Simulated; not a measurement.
# Bi2Te2Pb2S3 (P-3m1): the gap under strain at three levels, part 2 of 4

Aim: how the gap of Bi2Te2Pb2S3 (P-3m1) follows strain, by a semilocal functional, a hybrid and G0W0.

A semilocal functional, HSE06 and G0W0, plane waves, PAW. Known limits of the many-body steps: not at the basis limit; model gap, bands may invert with spin-orbit coupling; no spin-orbit coupling; coarse k mesh.

So far. Step 3 (Unstrained: PBE): The gap is direct, at Γ. Step 4 (Unstrained: G0W0): The gap on the mesh goes from 0.39 eV to 0.70 eV, a correction of +0.31 eV. Between the two edge states, bare exchange in place of the xc potential would open the gap by 3.80 eV, and correlation takes back 3.49 eV.

## 5. Unstrained: HSE06

HSE06 mixes in a quarter of exact exchange at short range. Exchange couples all pairs of k points, which makes a full band path dear, so levels are read on the mesh and at chosen points.

This step: DFT, HSE06, plane waves, PAW; PAW set soft_1.

Input file input.yaml:

```yaml
crystal:
  lattice:
    - [4.25788, 0.0, 0.0]
    - [-2.12894, 3.6874322463, 0.0]
    - [0.0, 0.0, 16.9431]
  atoms:
    - { symbol: Bi, position: [0.0, 0.0, 0.1952789697] }
    - { symbol: Bi, position: [0.0, 0.0, 0.8047210303] }
    - { symbol: Te, position: [0.3333333333, 0.6666666667, 0.9104725377] }
    - { symbol: Te, position: [0.6666666667, 0.3333333333, 0.0895274623] }
    - { symbol: Pb, position: [0.3333333333, 0.6666666667, 0.6011004] }
    - { symbol: Pb, position: [0.6666666667, 0.3333333333, 0.3988996] }
    - { symbol: S, position: [0.3333333333, 0.6666666667, 0.2989432599] }
    - { symbol: S, position: [0.6666666667, 0.3333333333, 0.7010567401] }
    - { symbol: S, position: [0.0, 0.0, 0.5] }
kpoints:
  mp_grid: { grid: [6, 6, 2] }
  band_path:
    path:
      - [0.0, 0.0, 0.0]
      - [0.5, 0.0, 0.0]
      - [0.33333333, 0.33333333, 0.0]
      - [0.0, 0.0, 0.5]
      - [0.5, 0.0, 0.5]
      - [0.33333333, 0.33333333, 0.5]
    npoints: 1
hamiltonian:
  xc: hse06
  pseudopotentials: { kind: paw, paw: { folder: soft_1 } }
scf:
  occupations: { method: fixed }
  n_extra_bands: 7
output:
  eigenvalues: true
  write_density: true
  write_potential: true
  elf: true
  volumetric_format: npy
```

On the command line:

```sh
> dft run input.yaml --threads 2 --pin off --max-ram 92160MiB --backend cuda --events-out ev --progress --plain --runs-dir out --devices 1 --max-vram 13GiB
```

Numbers of over 12 decimals in the logs are rounded to 6 here.

What it wrote:

```text
[...]
GPUs: using 1 of 1 available (devices: 1).
[...]
davidson cushion auto → on  (no smearing: the cushion is to keep the highest requested band from converging to the state above it; pin scf.eigensolver.cushion to override)
[...]
GPU FFT provider: cuFFT
GPU libraries: cuBLAS 13.8.2, cuFFT 12.4.0, cuSOLVER 12.3.4
Crystal: 9 atoms, lattice volume = 266.018 Å³
Basis set: ecut = 420 eV, 5175 PW (Γ)
Bands: 61, of which v1, the nominal top of the filled ones, is band 54 counted from 1 (53 counted from 0)
Symmetry: 12 space group operations
[...]
k-points: 14 of 72
[...]
GPU buffer pool allocated for 108000 grid points (all kernels)
[...]
SCF iter   1: F=—  HF=-65286.872808 eV  |F-HF|=—  |Δ(HF+E_count)|=         —  Δρ=2.48e-2  dr2=5.33e0  ethr=1.00e-1  ⟨swp⟩=4.1  Hψ=2369  notcnv=0
[...]
hybrid outer 2: dexx = +1.528e-6 eV, tail = 5.68e-8 eV, Δε = 3.11e-3 eV (about 9.54e-5 eV left of the loop's levels)
[...]
hybrid SCF converged: 2 outer / 12 inner (+13 warm-up), last move |dexx| = 1.53e-6 eV, tail = 5.68e-8 eV
Stability not checked: this state was not tested for a lower state beside it, because the functional holds exact exchange (a hybrid, or Hartree-Fock), whose exchange loop this test does not read (fock_operator; see scf.lower_state_search)
Free energy (F): -65310.408846 eV
Frozen-core exchange: fock
[...]
Internal energy: -65310.408846 eV  (E = F + TS)
E sigma→0 (E₀):  -65310.408846 eV
Fermi energy:    8.065149 eV
[...]
--- Band table (eV; the first three rows and the last of 14) ---
  k-point 0: bands = [... 50 lower, 7.1114, 7.1114, 7.1477, 8.0651, 8.8676, 9.7879, 9.9677, 9.9677, ... 3 higher]
  k-point 1: bands = [... 50 lower, 7.1023, 7.1023, 7.4747, 7.7901, 9.1959, 9.5006, 10.1053, 10.1053, ... 3 higher]
  k-point 2: bands = [... 50 lower, 6.9598, 6.9627, 7.0358, 7.6618, 9.6521, 10.0316, 10.4161, 10.6749, ... 3 higher]
  k-point 13: bands = [... 50 lower, 6.6022, 6.6596, 6.7779, 6.7779, 10.5032, 10.5032, 10.9981, 11.2725, ... 3 higher]
```

It took 86 s on 1 × NVIDIA H100 80GB HBM3 (shared by 6 runs) with 2 threads of AMD EPYC 7R13 (Zen 3), shared host; peak memory 2.1 GiB.

Numbers from this step:

```yaml
gap: 0.8025 eV
valence_top_at: Γ
conduction_bottom_at: Γ
least_direct_gap: 0.8025 eV
exact_exchange_fraction: 0.25
```

The gap stands +0.41 eV against PBE.

## 6. Hydrostatic -4.0 %: relaxing the ions

This step: DFT, PBE, plane waves, PAW; PAW set soft_1.

The cell differs from the one that the last finished run ended in (a 4.258 → 4.088 Å, b 4.258 → 4.088 Å, c 16.943 → 16.265 Å).

Input file input.yaml:

```yaml
crystal:
  lattice:
    - [4.0875648, 0.0, 0.0]
    - [-2.0437824, 3.5399349564, 0.0]
    - [0.0, 0.0, 16.265376]
  atoms:
    - { symbol: Bi, position: [0.0, 0.0, 0.1952789697] }
    - { symbol: Bi, position: [0.0, 0.0, 0.8047210303] }
    - { symbol: Te, position: [0.3333333333, 0.6666666667, 0.9104725377] }
    - { symbol: Te, position: [0.6666666667, 0.3333333333, 0.0895274623] }
    - { symbol: Pb, position: [0.3333333333, 0.6666666667, 0.6011004] }
    - { symbol: Pb, position: [0.6666666667, 0.3333333333, 0.3988996] }
    - { symbol: S, position: [0.3333333333, 0.6666666667, 0.2989432599] }
    - { symbol: S, position: [0.6666666667, 0.3333333333, 0.7010567401] }
    - { symbol: S, position: [0.0, 0.0, 0.5] }
kpoints:
  mp_grid: { grid: [6, 6, 2] }
hamiltonian:
  xc: pbe
  pseudopotentials: { kind: paw, paw: { folder: soft_1 } }
scf:
  occupations: { method: fermi_dirac, width: 0.02 }
relax:
  f_tol: 0.01
```

What it wrote:

```text
GPUs: using 1 of 1 available (devices: 1).
[...]
GPU FFT provider: cuFFT
GPU libraries: cuBLAS 13.8.2, cuFFT 12.4.0, cuSOLVER 12.3.4
Crystal: 9 atoms, lattice volume = 235.355 Å³
Basis set: ecut = 420 eV, 4603 PW (Γ), exchange–correlation on 60×60×240 points (8 copies of the dense FFT grid, shifted against one another)
Bands: 65, of which v1, the nominal top of the filled ones, is band 54 counted from 1 (53 counted from 0)
[...]
atoms:
    - { symbol: Bi, position: [0, 0, 0.189045] }
    - { symbol: Bi, position: [0, 0, 0.810955] }
    - { symbol: Te, position: [0.333333, 0.666667, 0.923168] }
    - { symbol: Te, position: [0.666667, 0.333333, 0.076832] }
    - { symbol: Pb, position: [0.333333, 0.666667, 0.602999] }
    - { symbol: Pb, position: [0.666667, 0.333333, 0.397001] }
    - { symbol: S, position: [0.333333, 0.666667, 0.294762] }
    - { symbol: S, position: [0.666667, 0.333333, 0.705238] }
    - { symbol: S, position: [0, 0, 0.500000] }
[key lines of the parts left out:]
SCF converged after 6 iterations
Free energy (F): -65285.292748 eV
Fermi energy:    10.675082 eV
```

The job ended after 20 s (1 × NVIDIA H100 80GB HBM3 (shared by 6 runs) with 2 threads; peak memory 1 GiB).

Relaxation path:

```csv
step,energy less that of the first step (eV),largest force component (eV/Å)
1,0.0000,1.1447
2,-0.1154,0.7385
3,-0.1728,0.2076
4,-0.1879,0.0120
5,-0.1880,0.0022
```

The run keeps the 12 symmetry operations that it works with, so distortions that break them were not tested.

The atoms that moved most (Å):

```csv
atom,dx,dy,dz,length
Te3,0.000,0.000,0.206,0.206
Te4,0.000,0.000,-0.206,0.206
Bi2,0.000,0.000,0.101,0.101
Bi1,0.000,0.000,-0.101,0.101
S7,0.000,0.000,-0.068,0.068
S8,0.000,0.000,0.068,0.068
Pb6,0.000,0.000,-0.031,0.031
Pb5,0.000,0.000,0.031,0.031
```

## 7. Hydrostatic -4.0 %: PBE

Input file input.yaml:

```yaml
crystal:
  lattice:
    - [4.0875648, 0.0, 0.0]
    - [-2.0437824, 3.5399349564, 0.0]
    - [0.0, 0.0, 16.265376]
  atoms:
    - { symbol: Bi, position: [0.0, 0.0, 0.1890445411] }
    - { symbol: Bi, position: [0.0, 0.0, 0.8109554589] }
    - { symbol: Te, position: [0.3333333333, 0.6666666667, 0.9231676114] }
    - { symbol: Te, position: [0.6666666667, 0.3333333333, 0.0768323886] }
    - { symbol: Pb, position: [0.3333333333, 0.6666666667, 0.6029989498] }
    - { symbol: Pb, position: [0.6666666667, 0.3333333333, 0.3970010502] }
    - { symbol: S, position: [0.3333333333, 0.6666666667, 0.2947622977] }
    - { symbol: S, position: [0.6666666667, 0.3333333333, 0.7052377023] }
    - { symbol: S, position: [0.0, 0.0, 0.5] }
kpoints:
  mp_grid: { grid: [6, 6, 2] }
  band_path:
    path:
      - [0.0, 0.0, 0.0]
      - [0.5, 0.0, 0.0]
      - [0.33333333, 0.33333333, 0.0]
      - [0.0, 0.0, 0.5]
      - [0.5, 0.0, 0.5]
      - [0.33333333, 0.33333333, 0.5]
    npoints: 1
hamiltonian:
  xc: pbe
  pseudopotentials: { kind: paw, paw: { folder: soft_1 } }
scf:
  occupations: { method: fermi_dirac, width: 0.02 }
  n_extra_bands: 7
output:
  eigenvalues: true
  forces: true
  stress: true
```

What it wrote:

```text
[...]
GPUs: using 1 of 1 available (devices: 1).
[...]
GPU FFT provider: cuFFT
GPU libraries: cuBLAS 13.8.2, cuFFT 12.4.0, cuSOLVER 12.3.4
Crystal: 9 atoms, lattice volume = 235.355 Å³
Basis set: ecut = 420 eV, 4603 PW (Γ), exchange–correlation on 60×60×240 points (8 copies of the dense FFT grid, shifted against one another)
[...]
k-point 0: bands = [... 50 lower, 9.4581, 9.5677, 9.5677, 10.6305, 10.7197, 11.6368, 11.6368, 12.0342, ... 3 higher]
  k-point 1: bands = [... 50 lower, 9.5543, 9.5543, 9.8980, 10.0525, 11.4252, 11.5112, 11.7891, 11.7891, ... 3 higher]
  k-point 2: bands = [... 50 lower, 9.0755, 9.3814, 9.4184, 10.1241, 11.4764, 11.9423, 12.0618, 12.5417, ... 3 higher]
  k-point 13: bands = [... 50 lower, 8.4879, 8.8556, 8.8556, 8.9316, 12.2107, 12.2107, 12.6958, 12.7622, ... 3 higher]
[key lines of the parts left out:]
SCF converged after 9 iterations
Free energy (F): -65285.292748 eV
Fermi energy:    10.675081 eV
P = ⅓ Tr σ = 7.9921 GPa (79.921 kbar)
```

Wall time 9.9 s (1 × NVIDIA H100 80GB HBM3 (shared by 6 runs) with 2 threads); peak memory 1 GiB; 12 s of CPU time.

Numbers from this step:

- pressure: 7.992 GPa
- gap: 0.08914 eV
- valence top at: Γ
- conduction bottom at: Γ
- least direct gap: 0.08914 eV

The gap is direct, at Γ. The pressure of 8 GPa says that this functional would expand the cell; it is kept.

## 8. Hydrostatic +4.0 %: relaxing the ions

The cell differs from the one that the last finished run ended in (a 4.088 → 4.428 Å, b 4.088 → 4.428 Å, c 16.265 → 17.621 Å).

Input file input.yaml:

```yaml
crystal:
  lattice:
    - [4.4281952, 0.0, 0.0]
    - [-2.2140976, 3.8349295361, 0.0]
    - [0.0, 0.0, 17.620824]
  atoms:
    - { symbol: Bi, position: [0.0, 0.0, 0.1952789697] }
    - { symbol: Bi, position: [0.0, 0.0, 0.8047210303] }
    - { symbol: Te, position: [0.3333333333, 0.6666666667, 0.9104725377] }
    - { symbol: Te, position: [0.6666666667, 0.3333333333, 0.0895274623] }
    - { symbol: Pb, position: [0.3333333333, 0.6666666667, 0.6011004] }
    - { symbol: Pb, position: [0.6666666667, 0.3333333333, 0.3988996] }
    - { symbol: S, position: [0.3333333333, 0.6666666667, 0.2989432599] }
    - { symbol: S, position: [0.6666666667, 0.3333333333, 0.7010567401] }
    - { symbol: S, position: [0.0, 0.0, 0.5] }
kpoints:
  mp_grid: { grid: [6, 6, 2] }
hamiltonian:
  xc: pbe
  pseudopotentials: { kind: paw, paw: { folder: soft_1 } }
scf:
  occupations: { method: fermi_dirac, width: 0.02 }
relax:
  f_tol: 0.01
```

What it wrote:

```text
GPUs: using 1 of 1 available (devices: 1).
[...]
GPU FFT provider: cuFFT
GPU libraries: cuBLAS 13.8.2, cuFFT 12.4.0, cuSOLVER 12.3.4
Crystal: 9 atoms, lattice volume = 299.234 Å³
Basis set: ecut = 420 eV, 5897 PW (Γ), exchange–correlation on 60×60×240 points (8 copies of the dense FFT grid, shifted against one another)
Bands: 65, of which v1, the nominal top of the filled ones, is band 54 counted from 1 (53 counted from 0)
[...]
atoms:
    - { symbol: Bi, position: [0, 0, 0.214049] }
    - { symbol: Bi, position: [0, 0, 0.785951] }
    - { symbol: Te, position: [0.333333, 0.666667, 0.883482] }
    - { symbol: Te, position: [0.666667, 0.333333, 0.116518] }
    - { symbol: Pb, position: [0.333333, 0.666667, 0.595043] }
    - { symbol: Pb, position: [0.666667, 0.333333, 0.404957] }
    - { symbol: S, position: [0.333333, 0.666667, 0.311724] }
    - { symbol: S, position: [0.666667, 0.333333, 0.688276] }
    - { symbol: S, position: [0, 0, 0.500000] }
[key lines of the parts left out:]
SCF converged after 6 iterations
Free energy (F): -65285.928089 eV
Fermi energy:    6.647662 eV
```

Elapsed: 18 s, on 1 × NVIDIA H100 80GB HBM3 (shared by 6 runs) with 2 threads; peak memory 1 GiB.

Step by step:

```csv
step,energy less that of the first step (eV),largest force component (eV/Å)
1,0.0000,0.7932
2,-0.1504,0.3309
3,-0.2429,0.0579
4,-0.2563,0.0228
5,-0.2565,0.0028
```

The run keeps the 12 symmetry operations that it works with, so distortions that break them were not tested.

The atoms that moved most (Å):

```csv
atom,dx,dy,dz,length
Te4,0.000,0.000,0.476,0.476
Te3,0.000,0.000,-0.476,0.476
Bi2,0.000,0.000,-0.331,0.331
Bi1,0.000,0.000,0.331,0.331
S7,0.000,0.000,0.225,0.225
S8,0.000,0.000,-0.225,0.225
Pb5,0.000,0.000,-0.107,0.107
Pb6,0.000,0.000,0.107,0.107
```

## 9. Hydrostatic +4.0 %: PBE

Input file input.yaml:

```yaml
crystal:
  lattice:
    - [4.4281952, 0.0, 0.0]
    - [-2.2140976, 3.8349295361, 0.0]
    - [0.0, 0.0, 17.620824]
  atoms:
    - { symbol: Bi, position: [0.0, 0.0, 0.2140491352] }
    - { symbol: Bi, position: [0.0, 0.0, 0.7859508648] }
    - { symbol: Te, position: [0.3333333333, 0.6666666667, 0.8834817981] }
    - { symbol: Te, position: [0.6666666667, 0.3333333333, 0.1165182019] }
    - { symbol: Pb, position: [0.3333333333, 0.6666666667, 0.5950433411] }
    - { symbol: Pb, position: [0.6666666667, 0.3333333333, 0.4049566589] }
    - { symbol: S, position: [0.3333333333, 0.6666666667, 0.3117237932] }
    - { symbol: S, position: [0.6666666667, 0.3333333333, 0.6882762068] }
    - { symbol: S, position: [0.0, 0.0, 0.5] }
kpoints:
  mp_grid: { grid: [6, 6, 2] }
  band_path:
    path:
      - [0.0, 0.0, 0.0]
      - [0.5, 0.0, 0.0]
      - [0.33333333, 0.33333333, 0.0]
      - [0.0, 0.0, 0.5]
      - [0.5, 0.0, 0.5]
      - [0.33333333, 0.33333333, 0.5]
    npoints: 1
hamiltonian:
  xc: pbe
  pseudopotentials: { kind: paw, paw: { folder: soft_1 } }
scf:
  occupations: { method: fermi_dirac, width: 0.02 }
  n_extra_bands: 7
output:
  eigenvalues: true
  forces: true
  stress: true
```

What it wrote:

```text
[...]
GPUs: using 1 of 1 available (devices: 1).
[...]
GPU FFT provider: cuFFT
GPU libraries: cuBLAS 13.8.2, cuFFT 12.4.0, cuSOLVER 12.3.4
Crystal: 9 atoms, lattice volume = 299.234 Å³
Basis set: ecut = 420 eV, 5897 PW (Γ), exchange–correlation on 60×60×240 points (8 copies of the dense FFT grid, shifted against one another)
[...]
k-point 0: bands = [... 50 lower, 5.7644, 5.7644, 5.8691, 6.2455, 6.9263, 7.5789, 8.1813, 8.1813, ... 3 higher]
  k-point 1: bands = [... 50 lower, 5.7472, 5.7472, 6.0266, 6.0941, 7.0332, 7.4961, 8.2163, 8.2163, ... 3 higher]
  k-point 2: bands = [... 50 lower, 5.7103, 5.8535, 5.9155, 6.2081, 7.7204, 8.0254, 8.5875, 8.5920, ... 3 higher]
  k-point 13: bands = [... 50 lower, 5.5255, 5.8896, 5.9594, 5.9594, 8.8812, 8.8812, 9.2494, 9.6614, ... 3 higher]
[key lines of the parts left out:]
SCF converged after 11 iterations
Free energy (F): -65285.928089 eV
Fermi energy:    6.647667 eV
P = ⅓ Tr σ = -1.6822 GPa (-16.822 kbar)
```

It took 8.1 s on 1 × NVIDIA H100 80GB HBM3 (shared by 6 runs) with 2 threads; peak memory 1 GiB.

This step gave:

```
pressure             : -1.682 GPa
gap                  : 0.5968 eV
valence top at       : k = (0.000, 0.333, -0.500)
conduction bottom at : Γ
least direct gap     : 0.6807 eV
```

The gap is indirect, with the least direct gap 0.08 eV higher.

## 10. Hydrostatic +4.0 %: G0W0

This step: G0W0 on PBE, plane waves, PAW; PAW set soft_1.

input.yaml, the sections that differ from step 9:

```yaml
kpoints:
  mp_grid: { grid: [6, 6, 2] }
scf:
  occupations: { method: fixed }
gw:
  n_empty_bands: 1000
  ecut_chi: 140.0
  qp_bands: [v3, c3]
  qp_kpoints: band_edges
  screening: { model: contour_deformation }
# crystal, hamiltonian: as in step 9
# output: removed
```

What it wrote:

```text
GPUs: using 1 of 1 available (devices: 1).
[...]
GPU FFT provider: cuFFT
GPU libraries: cuBLAS 13.8.2, cuFFT 12.4.0, cuSOLVER 12.3.4
Crystal: 9 atoms, lattice volume = 299.234 Å³
Basis set: ecut = 420 eV, 5897 PW (Γ)
Bands: 65, of which v1, the nominal top of the filled ones, is band 54 counted from 1 (53 counted from 0)
Symmetry: 12 space group operations
[...]
k-points: 14 of 72
[...]
1    53      6.0265   -16.0919     0.9508   -14.7322  0.7357     5.6141     5.6177  root
[...]
13    54      5.9594   -16.3728     1.4109   -14.5205  0.7243     5.5127     5.5180  root
    13    55      8.8812    -9.2191    -3.4926   -12.7128  0.7511     8.8823     8.8823  root
    13    56      8.8812    -9.2191    -3.4926   -12.7128  0.7511     8.8823     8.8823  root
    13    57      9.2494    -9.0934    -3.7324   -12.8719  0.7510     9.2955     9.2954  root
[key lines of the parts left out:]
SCF converged after 10 iterations
Free energy (F): -65285.928172 eV
Fermi energy:    6.329452 eV
```

Run time: 4.4 min. Hardware: 1 × NVIDIA H100 80GB HBM3 (shared by 6 runs) with 2 threads; peak memory 6.2 GiB; 7.5 min of CPU time.

Numbers from this step:

```
bands summed                                 : 1054
RPA ε∞ on this mesh (eigenvalues)            : 8.034, 15.99, 15.99
plane waves in the screening matrix          : 1131
G0W0 gap on the mesh                         : 0.9224 eV
k of the valence top                         : 0, 0.3333, -0.5
k of the conduction bottom                   : 0, 0, 0
starting gap on the mesh                     : 0.5968 eV
least direct G0W0 gap on the computed points : 1.039 eV
```

The gap on the mesh goes from 0.60 eV to 0.92 eV, a correction of +0.33 eV. Between the two edge states, bare exchange in place of the xc potential would open the gap by 4.37 eV, and correlation takes back 4.05 eV.

## 11. Hydrostatic +4.0 %: HSE06

This step: DFT, HSE06, plane waves, PAW; PAW set soft_1.

input.yaml, as its differences from that of step 10:

```diff
@@ -17,4 +17,13 @@
   mp_grid: { grid: [6, 6, 2] }
+  band_path:
+    path:
+      - [0.0, 0.0, 0.0]
+      - [0.5, 0.0, 0.0]
+      - [0.33333333, 0.33333333, 0.0]
+      - [0.0, 0.0, 0.5]
+      - [0.5, 0.0, 0.5]
+      - [0.33333333, 0.33333333, 0.5]
+    npoints: 1
 hamiltonian:
-  xc: pbe
+  xc: hse06
   pseudopotentials: { kind: paw, paw: { folder: soft_1 } }
@@ -22,7 +31,4 @@
   occupations: { method: fixed }
-gw:
-  n_empty_bands: 1000
-  ecut_chi: 140.0
-  qp_bands: [v3, c3]
-  qp_kpoints: band_edges
-  screening: { model: contour_deformation }
+  n_extra_bands: 7
+output:
+  eigenvalues: true
```

What it wrote:

```text
[...]
GPUs: using 1 of 1 available (devices: 1).
[...]
GPU FFT provider: cuFFT
GPU libraries: cuBLAS 13.8.2, cuFFT 12.4.0, cuSOLVER 12.3.4
Crystal: 9 atoms, lattice volume = 299.234 Å³
Basis set: ecut = 420 eV, 5897 PW (Γ)
Bands: 61, of which v1, the nominal top of the filled ones, is band 54 counted from 1 (53 counted from 0)
Symmetry: 12 space group operations
[...]
k-points: 14 of 72
[...]
E sigma→0 (E₀):  -65310.155262 eV
Fermi energy:    5.957248 eV
[...]
--- Band table (eV; the first three rows and the last of 14) ---
  k-point 0: bands = [... 50 lower, 5.2926, 5.2926, 5.4504, 5.8694, 7.0181, 7.6649, 8.3122, 8.3122, ... 3 higher]
  k-point 1: bands = [... 50 lower, 5.2796, 5.2796, 5.6560, 5.7156, 7.1120, 7.5755, 8.3505, 8.3505, ... 3 higher]
  k-point 2: bands = [... 50 lower, 5.2124, 5.3814, 5.5064, 5.8035, 7.8468, 8.1511, 8.7595, 8.7708, ... 3 higher]
  k-point 13: bands = [... 50 lower, 5.0895, 5.4318, 5.5122, 5.5122, 9.0831, 9.0831, 9.5108, 9.9225, ... 3 higher]
[key lines of the parts left out:]
Free energy (F): -65310.155262 eV
```

Run time: 81 s. Hardware: 1 × NVIDIA H100 80GB HBM3 (shared by 6 runs) with 2 threads; peak memory 2.1 GiB.

Numbers from this step:

```
gap                  : 1.061 eV
valence top at       : k = (0.000, 0.333, -0.500)
conduction bottom at : Γ
least direct gap     : 1.149 eV
```

The gap stands +0.46 eV against PBE.

[end of part 2 of 4]

[Paths, hosts, dates, memory and timing lines, banners, echoed tables and standing remarks are left out of the program output.]

[Logs are printed without paths, hosts, clocks, repeated set-up lines and the standing remarks that a program may print on its own settings, such as how far it seeks lower states.]

[Runs of the session that timed out or met a known fault of the program may be left out.]

[Cells called generated may have been cut or substituted from an entry of the Crystallography Open Database or the Materials Project.]

[Hosts, paths, dates, database ids (printed as entryN), source tags and the programs' standing remarks are cut or masked in the printed files.]
